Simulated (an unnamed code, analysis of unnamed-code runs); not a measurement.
## Preparing Li2Si2O5 (Ccc2) as a host crystal

Aim: the runs on the perfect crystal Li2Si2O5 (Ccc2) that a defect calculation needs first.

Method: plane-wave PAW DFT, LDA; relaxation of the defect-free supercell from its symmetric sites, in the first sound run; inputs show where later runs differ, in the unnamed code.

**1. Starting point**

The cell holds 72 atoms: 16 Li, 16 Si and 40 O. Cell: a = 9.450 Å, b = 11.469 Å, c = 7.798 Å, α = 111.6°, β = 90.0°, γ = 90.0°.

**2. Defect free supercell relaxed from its symmetric sites**

This cell, the one that will hold the defects, is built from the relaxed host. Its coarser k-points can move the atoms a little, so it is relaxed from the symmetric sites, as the reference for the test of stability.

Contents of pristine.symmetric/input.yaml:

```yaml
crystal:
  lattice:
    - [0.0, 0.0, 9.4501127542]
    - [-11.4688071595, 0.0, 0.0]
    - [2.8672017899, -7.2513200368, 0.0]
  atoms:
    - { symbol: Li, position: [0.2022969629, 0.0473359356, 0.886336989] }
    - { symbol: Li, position: [0.4522969629, 0.1041674411, 0.113663011] }
    - { symbol: Li, position: [0.4522969629, 0.3958325589, 0.886336989] }
    - { symbol: Li, position: [0.2022969629, 0.4526640644, 0.113663011] }
    - { symbol: Si, position: [0.4527658838, 0.0980383698, 0.7057411357] }
    - { symbol: Si, position: [0.4527658838, 0.4019616302, 0.2942588643] }
    - { symbol: Si, position: [0.2027658837, 0.2548321981, 0.7057411357] }
    - { symbol: Si, position: [0.2027658837, 0.2451678019, 0.2942588643] }
    - { symbol: O, position: [0.2522161072, 0.3815550008, 0.8595060241] }
    - { symbol: O, position: [0.0022161072, 0.4518019888, 0.1404939759] }
    - { symbol: O, position: [0.2328221634, 0.25, 0.5] }
    - { symbol: O, position: [0.2522161072, 0.1184449992, 0.1404939759] }
    - { symbol: O, position: [0.4828221634, 0.0, 0.5] }
    - { symbol: O, position: [0.0331436344, 0.2693377124, 0.2726119589] }
    - { symbol: O, position: [0.2831436344, 0.133031733, 0.7273880411] }
    - { symbol: O, position: [0.2831436344, 0.366968267, 0.2726119589] }
    - { symbol: O, position: [0.0331436344, 0.2306622876, 0.7273880411] }
    - { symbol: O, position: [0.0022161072, 0.0481980112, 0.8595060241] }
    - { symbol: Li, position: [0.2022969629, 0.5473359356, 0.886336989] }
    - { symbol: Li, position: [0.4522969629, 0.6041674411, 0.113663011] }
    - { symbol: Li, position: [0.4522969629, 0.8958325589, 0.886336989] }
    - { symbol: Li, position: [0.2022969629, 0.9526640644, 0.113663011] }
    - { symbol: Si, position: [0.4527658838, 0.5980383698, 0.7057411357] }
    - { symbol: Si, position: [0.4527658838, 0.9019616302, 0.2942588643] }
    - { symbol: Si, position: [0.2027658837, 0.7548321981, 0.7057411357] }
    - { symbol: Si, position: [0.2027658837, 0.7451678019, 0.2942588643] }
    - { symbol: O, position: [0.2522161072, 0.8815550008, 0.8595060241] }
    - { symbol: O, position: [0.0022161072, 0.9518019888, 0.1404939759] }
    - { symbol: O, position: [0.2328221634, 0.75, 0.5] }
    - { symbol: O, position: [0.2522161072, 0.6184449992, 0.1404939759] }
    - { symbol: O, position: [0.4828221634, 0.5, 0.5] }
    - { symbol: O, position: [0.0331436344, 0.7693377124, 0.2726119589] }
    - { symbol: O, position: [0.2831436344, 0.633031733, 0.7273880411] }
    - { symbol: O, position: [0.2831436344, 0.866968267, 0.2726119589] }
    - { symbol: O, position: [0.0331436344, 0.7306622876, 0.7273880411] }
    - { symbol: O, position: [0.0022161072, 0.5481980112, 0.8595060241] }
    - { symbol: Li, position: [0.7022969629, 0.0473359356, 0.886336989] }
    - { symbol: Li, position: [0.9522969629, 0.1041674411, 0.113663011] }
    - { symbol: Li, position: [0.9522969629, 0.3958325589, 0.886336989] }
    - { symbol: Li, position: [0.7022969629, 0.4526640644, 0.113663011] }
    - { symbol: Si, position: [0.9527658838, 0.0980383698, 0.7057411357] }
    - { symbol: Si, position: [0.9527658838, 0.4019616302, 0.2942588643] }
    - { symbol: Si, position: [0.7027658837, 0.2548321981, 0.7057411357] }
    - { symbol: Si, position: [0.7027658837, 0.2451678019, 0.2942588643] }
    - { symbol: O, position: [0.7522161072, 0.3815550008, 0.8595060241] }
    - { symbol: O, position: [0.5022161072, 0.4518019888, 0.1404939759] }
    - { symbol: O, position: [0.7328221635, 0.25, 0.5] }
    - { symbol: O, position: [0.7522161072, 0.1184449992, 0.1404939759] }
    - { symbol: O, position: [0.9828221634, 0.0, 0.5] }
    - { symbol: O, position: [0.5331436344, 0.2693377124, 0.2726119589] }
    - { symbol: O, position: [0.7831436344, 0.133031733, 0.7273880411] }
    - { symbol: O, position: [0.7831436344, 0.366968267, 0.2726119589] }
    - { symbol: O, position: [0.5331436344, 0.2306622876, 0.7273880411] }
    - { symbol: O, position: [0.5022161072, 0.0481980112, 0.8595060241] }
    - { symbol: Li, position: [0.7022969629, 0.5473359356, 0.886336989] }
    - { symbol: Li, position: [0.9522969629, 0.6041674411, 0.113663011] }
    - { symbol: Li, position: [0.9522969629, 0.8958325589, 0.886336989] }
    - { symbol: Li, position: [0.7022969629, 0.9526640644, 0.113663011] }
    - { symbol: Si, position: [0.9527658838, 0.5980383698, 0.7057411357] }
    - { symbol: Si, position: [0.9527658838, 0.9019616302, 0.2942588643] }
    - { symbol: Si, position: [0.7027658837, 0.7548321981, 0.7057411357] }
    - { symbol: Si, position: [0.7027658837, 0.7451678019, 0.2942588643] }
    - { symbol: O, position: [0.7522161072, 0.8815550008, 0.8595060241] }
    - { symbol: O, position: [0.5022161072, 0.9518019888, 0.1404939759] }
    - { symbol: O, position: [0.7328221635, 0.75, 0.5] }
    - { symbol: O, position: [0.7522161072, 0.6184449992, 0.1404939759] }
    - { symbol: O, position: [0.9828221634, 0.5, 0.5] }
    - { symbol: O, position: [0.5331436344, 0.7693377124, 0.2726119589] }
    - { symbol: O, position: [0.7831436344, 0.633031733, 0.7273880411] }
    - { symbol: O, position: [0.7831436344, 0.866968267, 0.2726119589] }
    - { symbol: O, position: [0.5331436344, 0.7306622876, 0.7273880411] }
    - { symbol: O, position: [0.5022161072, 0.5481980112, 0.8595060241] }
basis:
  ecutwfc: 420
  xc_grid: 2
hamiltonian:
  xc: lda
kpoints:
  mp_grid: { grid: [1, 1, 1] }
scf:
  occupations: { method: fermi_dirac, width: 0.01 }
  max_iter: 80
output:
  forces: true
relax:
  f_tol: 0.01
  max_steps: 60
  escape_saddle: false
checkpoint:
  write: "../pristine.symmetric.run"
  compress: false
  write_wavefunctions: false
  write_every: 100000
```

Started as:

```bash
> dft run input.yaml --threads 4 --pin off --max-ram 7536MiB --backend cpu --events-out ev --progress --plain --runs-dir out
```

Numbers of over 12 decimals in the logs are rounded to 6 here.

What it wrote:

```text
[... repeated set-up lines and file paths are left out, and long positions are rounded to six places ...]
Engine: dft, x86_64-unknown-linux-gnu
Pseudopotentials: kind: paw
Pseudopotential: Li, paw, valence charge 3, recommended cutoff 420 eV (normal), Li.paw
Pseudopotential: Si, paw, valence charge 4, recommended cutoff 420 eV (normal), Si.paw
Pseudopotential: O, paw, valence charge 6, recommended cutoff 420 eV (normal), O.paw
Functional definition: SPW92
  exchange = slater_x
  correlation = pw_c
Crystal: 72 atoms, lattice volume = 785.909 Å³
Basis set: ecut = 420 eV, 15371 PW (Γ), exchange–correlation on 128×160×108 points (8 copies of the dense FFT grid, shifted against one another)
Bands: 248, of which v1, the nominal top of the filled ones, is band 176 counted from 1 (175 counted from 0)
Symmetry: 8 space group operations
Space group: Ccc2 (ITA 37), of the structure as read, at distance tolerance 9.2e-5 Å
k-points: 1
Non-local potential: Li, projectors of the file, l = 0: 3, l = 1: 2, l = 2: 1
Non-local potential: Si, projectors of the file, l = 0: 2, l = 1: 2, l = 2: 2
Non-local potential: O, projectors of the file, l = 0: 2, l = 1: 2, l = 2: 1
PAW form: soft (Blöchl's): semilocal exchange-correlation on the pseudo side does not see the compensation charge
PAW frozen core: Si, regenerated for the run's functional, and the local potential with it (the file was generated under x = pbe(κ = 0.804, μ = 0.219515), c = pbe(β = 0.066725))
PAW frozen core: O, regenerated for the run's functional, and the local potential with it (the file was generated under x = pbe(κ = 0.804, μ = 0.219515), c = pbe(β = 0.066725))
PAW one-centre angular grid: Li, 110 points (default); XC on 64 Gauss nodes
PAW one-centre angular grid: Si, 110 points (default); XC on 64 Gauss nodes
PAW one-centre angular grid: O, 110 points (default); XC on 64 Gauss nodes
Initial density: superposition of atomic densities (neutral atoms: chi_scale 0, normalization atom), corrected by the library's trained network
Initial wavefunctions: pseudopotential atomic-orbital guess
Functional: x = slater, c = lda
SCF iter   1: F=—  HF=-35270.135784 eV  |F-HF|=—  |Δ(HF+E_count)|=         —  Δρ=1.40e-2  dr2=1.35e0  ethr=1.77e-3  ⟨swp⟩=6.0  Hψ=1106  notcnv=0  defer=26
preconditioner: auto → Resta (q_TF=auto, 2.386 Å⁻¹)  ε∞=3.1  [insulator: Δε(μ)=5.137 eV  Ē_g=16.250 eV  σ=0.010 eV  W_gap=1.00  n_scr=182 (ndim 8)  ℏωp=23.7 eV  f_vac=0.106  D(μ)=0.00/eV (n_scr^D=0)  ε∞_Penn≈3.1]
SCF iter   2: F=—  HF=-35269.694681 eV  |F-HF|=—  |Δ(HF+E_count)|=   4.41e-1  Δρ=4.04e-3  dr2=5.10e-2  ethr=3.83e-4  ⟨swp⟩=2.0  Hψ=401  notcnv=0  defer=66
SCF iter   3: F=—  HF=-35269.670814 eV  |F-HF|=—  |Δ(HF+E_count)|=   2.39e-2  Δρ=1.77e-3  dr2=1.64e-2  ethr=1.45e-5  ⟨swp⟩=2.0  Hψ=364  notcnv=0  defer=66
SCF iter   4: F=—  HF=-35269.664950 eV  |F-HF|=—  |Δ(HF+E_count)|=   5.86e-3  Δρ=5.78e-4  dr2=2.18e-3  ethr=4.65e-6  ⟨swp⟩=2.0  Hψ=364  notcnv=0  defer=66
SCF iter   5: F=—  HF=-35269.665447 eV  |F-HF|=—  |Δ(HF+E_count)|=   4.98e-4  Δρ=1.62e-4  dr2=2.16e-4  ethr=6.20e-7  ⟨swp⟩=2.0  Hψ=339  notcnv=0  defer=66
SCF iter   6: F=—  HF=-35269.665483 eV  |F-HF|=—  |Δ(HF+E_count)|=   3.56e-5  Δρ=3.18e-5  dr2=1.19e-5  ethr=6.15e-8  ⟨swp⟩=3.0  Hψ=394  notcnv=0  defer=66
SCF iter   7: F=-35269.665490 eV  HF=-35269.665490 eV  |F-HF|=3.16e-7  |Δ(HF+E_count)|=   6.91e-6  Δρ=1.08e-5  dr2=8.43e-7  ethr=7.10e-10  ⟨swp⟩=4.0  Hψ=700  notcnv=0
SCF 1 converged in 7 iterations: F = -35269.665490 eV  dr2 = 8.43e-7
  greatest PAW one-centre occupation: 1.000 electrons in one spin orbital (limit 2), on the Li atom at site 57 (counted from 0), in its partial waves of l = 0
relax step   1: F+E_penalty+E_count = -35269.66548964 eV  Δ(F+E_penalty+E_count) = +0.000e0 eV  max|allowed force component| = 7.074e-2 eV/Å  Δτ_max = 0.0000 Å  (7 SCF iters, dr2 threshold 2.50e-6 eV, accepted)
[... the SCF cycles and remarks between the steps are left out from here to the last step ...]
relax step   2: F+E_penalty+E_count = -35269.66695445 eV  Δ(F+E_penalty+E_count) = -1.465e-3 eV  max|allowed force component| = 4.707e-2 eV/Å  Δτ_max = 0.0034 Å  (5 SCF iters, dr2 threshold 3.13e-7 eV, accepted)
relax step   3: F+E_penalty+E_count = -35269.66905650 eV  Δ(F+E_penalty+E_count) = -2.102e-3 eV  max|allowed force component| = 1.569e-2 eV/Å  Δτ_max = 0.0105 Å  (6 SCF iters, dr2 threshold 1.38e-7 eV, accepted)
relax step   4: F+E_penalty+E_count = -35269.66921928 eV  Δ(F+E_penalty+E_count) = -1.628e-4 eV  max|allowed force component| = 1.194e-2 eV/Å  Δτ_max = 0.0021 Å  (5 SCF iters, accepted)
SCF iter   1: F=—  HF=-35269.668452 eV  |F-HF|=—  |Δ(HF+E_count)|=         —  Δρ=1.29e-4  dr2=9.63e-5  ethr=2.87e-7  ⟨swp⟩=2.0  Hψ=460  notcnv=0  defer=66
SCF iter   2: F=—  HF=-35269.669374 eV  |F-HF|=—  |Δ(HF+E_count)|=   9.22e-4  Δρ=6.72e-5  dr2=2.74e-5  ethr=2.74e-8  ⟨swp⟩=1.0  Hψ=286  notcnv=0  defer=66
SCF iter   3: F=—  HF=-35269.669364 eV  |F-HF|=—  |Δ(HF+E_count)|=   9.35e-6  Δρ=2.30e-5  dr2=2.90e-6  ethr=7.78e-9  ⟨swp⟩=2.0  Hψ=330  notcnv=0  defer=66
SCF iter   4: F=—  HF=-35269.669364 eV  |F-HF|=—  |Δ(HF+E_count)|=   7.55e-7  Δρ=5.98e-6  dr2=1.88e-7  ethr=8.24e-10  ⟨swp⟩=2.0  Hψ=337  notcnv=0  defer=66
SCF iter   5: F=-35269.669364 eV  HF=-35269.669364 eV  |F-HF|=1.75e-8  |Δ(HF+E_count)|=   1.21e-8  Δρ=2.06e-6  dr2=2.67e-8  ethr=2.84e-11  ⟨swp⟩=4.0  Hψ=650  notcnv=0
SCF 5 converged in 5 iterations: F = -35269.669364 eV  dr2 = 2.67e-8
relax step   5: F+E_penalty+E_count = -35269.66936366 eV  Δ(F+E_penalty+E_count) = -1.444e-4 eV  max|allowed force component| = 6.878e-3 eV/Å  Δτ_max = 0.0019 Å  (5 SCF iters, accepted)
SCF converged after 5 iterations
Free energy (F): -35269.669364 eV
Harris-Foulkes:  -35269.669364 eV  (|F-HF|=1.75e-8)
Internal energy: -35269.669364 eV  (E = F + TS)
E sigma→0 (E₀):  -35269.669364 eV
Fermi energy:    5.286960 eV
--- Per-component energies (eV) ---
  E_band       = -2446.229864
  E_kinetic    = 8195.553787
  E_local      = -20499.990590  (includes V_loc(G=0)·N_el)
  E_nonlocal   = 1887.687838
  E_hartree    = 7241.566814
  E_xc         = -3989.524987
  E_vxc        = -4761.940386  (∫ρ·V_xc dr)
  E_paw        = -14003.020185  (= ΣΔE_a)
  E_vpaw       = -1750.777167  (= ΣTr[D̂ρ^β])
  E_aug_tail   = 0.104450  (compensation charges beyond the density's cutoff)
  E_ewald      = -14107.272643
  E_core_change = 5.226151  (= ΣΔE_core)
  E_smearing   = -0.000000  (= −TS)
  E_closure    = -0.000000  (closes the sum)
  Σ components = -35269.669364   (vs F -35269.669364, Δ=0.00e0)
--- Forces (eV/Å), atoms counted from 1 ---
  atom   1  Li    -0.00139917    -0.00058704    -0.00057183
  atom   2  Li    -0.00254938     0.00021318     0.00090263
  atom   3  Li     0.00254938    -0.00021318     0.00090263
  atom   4  Li     0.00139917     0.00058704    -0.00057183
  atom   5  Si    -0.00422857     0.00157631     0.00308038
  atom   6  Si     0.00422857    -0.00157631     0.00308038
  atom   7  Si     0.00131910     0.00055136    -0.00370724
  atom   8  Si    -0.00131910    -0.00055136    -0.00370724
  atom   9  O     -0.00020705    -0.00147451     0.00041952
  atom  10  O     -0.00513654     0.00249814     0.00008163
  atom  11  O      0.00000000    -0.00000000     0.00687777
  atom  12  O      0.00020705     0.00147451     0.00041952
  atom  13  O     -0.00000000     0.00000000    -0.00476757
  atom  14  O      0.00032283    -0.00027529    -0.00079199
  atom  15  O     -0.00110072    -0.00283121    -0.00046872
  atom  16  O      0.00110072     0.00283121    -0.00046872
  atom  17  O     -0.00032283     0.00027529    -0.00079199
  atom  18  O      0.00513654    -0.00249814     0.00008163
  atom  19  Li    -0.00139917    -0.00058704    -0.00057183
  atom  20  Li    -0.00254938     0.00021318     0.00090263
  atom  21  Li     0.00254938    -0.00021318     0.00090263
  atom  22  Li     0.00139917     0.00058704    -0.00057183
  atom  23  Si    -0.00422857     0.00157631     0.00308038
  atom  24  Si     0.00422857    -0.00157631     0.00308038
  atom  25  Si     0.00131910     0.00055136    -0.00370724
  atom  26  Si    -0.00131910    -0.00055136    -0.00370724
  atom  27  O     -0.00020705    -0.00147451     0.00041952
  atom  28  O     -0.00513654     0.00249814     0.00008163
  atom  29  O      0.00000000    -0.00000000     0.00687777
  atom  30  O      0.00020705     0.00147451     0.00041952
  atom  31  O     -0.00000000     0.00000000    -0.00476757
  atom  32  O      0.00032283    -0.00027529    -0.00079199
  atom  33  O     -0.00110072    -0.00283121    -0.00046872
  atom  34  O      0.00110072     0.00283121    -0.00046872
  atom  35  O     -0.00032283     0.00027529    -0.00079199
  atom  36  O      0.00513654    -0.00249814     0.00008163
  atom  37  Li    -0.00139917    -0.00058704    -0.00057183
  atom  38  Li    -0.00254938     0.00021318     0.00090263
  atom  39  Li     0.00254938    -0.00021318     0.00090263
  atom  40  Li     0.00139917     0.00058704    -0.00057183
  atom  41  Si    -0.00422857     0.00157631     0.00308038
  atom  42  Si     0.00422857    -0.00157631     0.00308038
  atom  43  Si     0.00131910     0.00055136    -0.00370724
  atom  44  Si    -0.00131910    -0.00055136    -0.00370724
  atom  45  O     -0.00020705    -0.00147451     0.00041952
  atom  46  O     -0.00513654     0.00249814     0.00008163
  atom  47  O      0.00000000    -0.00000000     0.00687777
  atom  48  O      0.00020705     0.00147451     0.00041952
  atom  49  O     -0.00000000     0.00000000    -0.00476757
  atom  50  O      0.00032283    -0.00027529    -0.00079199
  atom  51  O     -0.00110072    -0.00283121    -0.00046872
  atom  52  O      0.00110072     0.00283121    -0.00046872
  atom  53  O     -0.00032283     0.00027529    -0.00079199
  atom  54  O      0.00513654    -0.00249814     0.00008163
  atom  55  Li    -0.00139917    -0.00058704    -0.00057183
  atom  56  Li    -0.00254938     0.00021318     0.00090263
  atom  57  Li     0.00254938    -0.00021318     0.00090263
  atom  58  Li     0.00139917     0.00058704    -0.00057183
  atom  59  Si    -0.00422857     0.00157631     0.00308038
  atom  60  Si     0.00422857    -0.00157631     0.00308038
  atom  61  Si     0.00131910     0.00055136    -0.00370724
  atom  62  Si    -0.00131910    -0.00055136    -0.00370724
  atom  63  O     -0.00020705    -0.00147451     0.00041952
  atom  64  O     -0.00513654     0.00249814     0.00008163
  atom  65  O      0.00000000    -0.00000000     0.00687777
  atom  66  O      0.00020705     0.00147451     0.00041952
  atom  67  O     -0.00000000     0.00000000    -0.00476757
  atom  68  O      0.00032283    -0.00027529    -0.00079199
  atom  69  O     -0.00110072    -0.00283121    -0.00046872
  atom  70  O      0.00110072     0.00283121    -0.00046872
  atom  71  O     -0.00032283     0.00027529    -0.00079199
  atom  72  O      0.00513654    -0.00249814     0.00008163
  max |Σ_I F_I| component: 4.08e-6 eV/Å
--- Relaxed structure (5 steps of the walk, 5 accepted, 0 SCFs on fresh bases) ---
  F+E_penalty+E_count = -35269.66936366 eV   max|allowed force component| = 6.878e-3 eV/Å
  atoms:
    - { symbol: Li, position: [0.202329, 0.047778, 0.886744] }
    - { symbol: Li, position: [0.452258, 0.103942, 0.114209] }
    - { symbol: Li, position: [0.452258, 0.396058, 0.885791] }
    - { symbol: Li, position: [0.202329, 0.452222, 0.113256] }
    - { symbol: Si, position: [0.452733, 0.098369, 0.705776] }
    - { symbol: Si, position: [0.452733, 0.401631, 0.294224] }
    - { symbol: Si, position: [0.202856, 0.254986, 0.705627] }
    - { symbol: Si, position: [0.202856, 0.245014, 0.294373] }
    - { symbol: O, position: [0.252113, 0.381850, 0.859199] }
    - { symbol: O, position: [0.002381, 0.450430, 0.139531] }
    - { symbol: O, position: [0.233413, 0.25, 0.5] }
    - { symbol: O, position: [0.252113, 0.118150, 0.140801] }
    - { symbol: O, position: [0.482012, 2.7755575615628914e-17, 0.5] }
    - { symbol: O, position: [0.033171, 0.269227, 0.273606] }
    - { symbol: O, position: [0.283114, 0.133249, 0.727611] }
    - { symbol: O, position: [0.283114, 0.366751, 0.272389] }
    - { symbol: O, position: [0.033171, 0.230773, 0.726394] }
    - { symbol: O, position: [0.002381, 0.049570, 0.860469] }
    - { symbol: Li, position: [0.202329, 0.547778, 0.886744] }
    - { symbol: Li, position: [0.452258, 0.603942, 0.114209] }
    - { symbol: Li, position: [0.452258, 0.896058, 0.885791] }
    - { symbol: Li, position: [0.202329, 0.952222, 0.113256] }
    - { symbol: Si, position: [0.452733, 0.598369, 0.705776] }
    - { symbol: Si, position: [0.452733, 0.901631, 0.294224] }
    - { symbol: Si, position: [0.202856, 0.754986, 0.705627] }
    - { symbol: Si, position: [0.202856, 0.745014, 0.294373] }
    - { symbol: O, position: [0.252113, 0.881850, 0.859199] }
    - { symbol: O, position: [0.002381, 0.950430, 0.139531] }
    - { symbol: O, position: [0.233413, 0.750000, 0.5] }
    - { symbol: O, position: [0.252113, 0.618150, 0.140801] }
    - { symbol: O, position: [0.482012, 0.500000, 0.5] }
    - { symbol: O, position: [0.033171, 0.769227, 0.273606] }
    - { symbol: O, position: [0.283114, 0.633249, 0.727611] }
    - { symbol: O, position: [0.283114, 0.866751, 0.272389] }
    - { symbol: O, position: [0.033171, 0.730773, 0.726394] }
    - { symbol: O, position: [0.002381, 0.549570, 0.860469] }
    - { symbol: Li, position: [0.702329, 0.047778, 0.886744] }
    - { symbol: Li, position: [0.952258, 0.103942, 0.114209] }
    - { symbol: Li, position: [0.952258, 0.396058, 0.885791] }
    - { symbol: Li, position: [0.702329, 0.452222, 0.113256] }
    - { symbol: Si, position: [0.952733, 0.098369, 0.705776] }
    - { symbol: Si, position: [0.952733, 0.401631, 0.294224] }
    - { symbol: Si, position: [0.702856, 0.254986, 0.705627] }
    - { symbol: Si, position: [0.702856, 0.245014, 0.294373] }
    - { symbol: O, position: [0.752113, 0.381850, 0.859199] }
    - { symbol: O, position: [0.502381, 0.450430, 0.139531] }
    - { symbol: O, position: [0.733413, 0.25, 0.5] }
    - { symbol: O, position: [0.752113, 0.118150, 0.140801] }
    - { symbol: O, position: [0.982012, 2.7755575615628914e-17, 0.5] }
    - { symbol: O, position: [0.533171, 0.269227, 0.273606] }
    - { symbol: O, position: [0.783114, 0.133249, 0.727611] }
    - { symbol: O, position: [0.783114, 0.366751, 0.272389] }
    - { symbol: O, position: [0.533171, 0.230773, 0.726394] }
    - { symbol: O, position: [0.502381, 0.049570, 0.860469] }
    - { symbol: Li, position: [0.702329, 0.547778, 0.886744] }
    - { symbol: Li, position: [0.952258, 0.603942, 0.114209] }
    - { symbol: Li, position: [0.952258, 0.896058, 0.885791] }
    - { symbol: Li, position: [0.702329, 0.952222, 0.113256] }
    - { symbol: Si, position: [0.952733, 0.598369, 0.705776] }
    - { symbol: Si, position: [0.952733, 0.901631, 0.294224] }
    - { symbol: Si, position: [0.702856, 0.754986, 0.705627] }
    - { symbol: Si, position: [0.702856, 0.745014, 0.294373] }
    - { symbol: O, position: [0.752113, 0.881850, 0.859199] }
    - { symbol: O, position: [0.502381, 0.950430, 0.139531] }
    - { symbol: O, position: [0.733413, 0.750000, 0.5] }
    - { symbol: O, position: [0.752113, 0.618150, 0.140801] }
    - { symbol: O, position: [0.982012, 0.500000, 0.5] }
    - { symbol: O, position: [0.533171, 0.769227, 0.273606] }
    - { symbol: O, position: [0.783114, 0.633249, 0.727611] }
    - { symbol: O, position: [0.783114, 0.866751, 0.272389] }
    - { symbol: O, position: [0.533171, 0.730773, 0.726394] }
    - { symbol: O, position: [0.502381, 0.549570, 0.860469] }
```

It took 5 s on 4 threads of AMD EPYC 9R45, shared host; peak memory 0.87 GiB; 17 s of CPU time.

(Continued in part 2 of 2.)

[Logs are printed without paths, hosts, clocks, repeated set-up lines and the standing remarks that a program may print on its own settings, such as how far it seeks lower states.]

[Hosts, paths, dates, database ids (printed as entryN), source tags and the programs' standing remarks are cut or masked in the printed files.]

[Runs of the host that timed out are not shown.]

[For some hosts the program warned that the k-mesh of the response run may be too coarse for force constants and the static dielectric constant; such warnings are not always shown.]
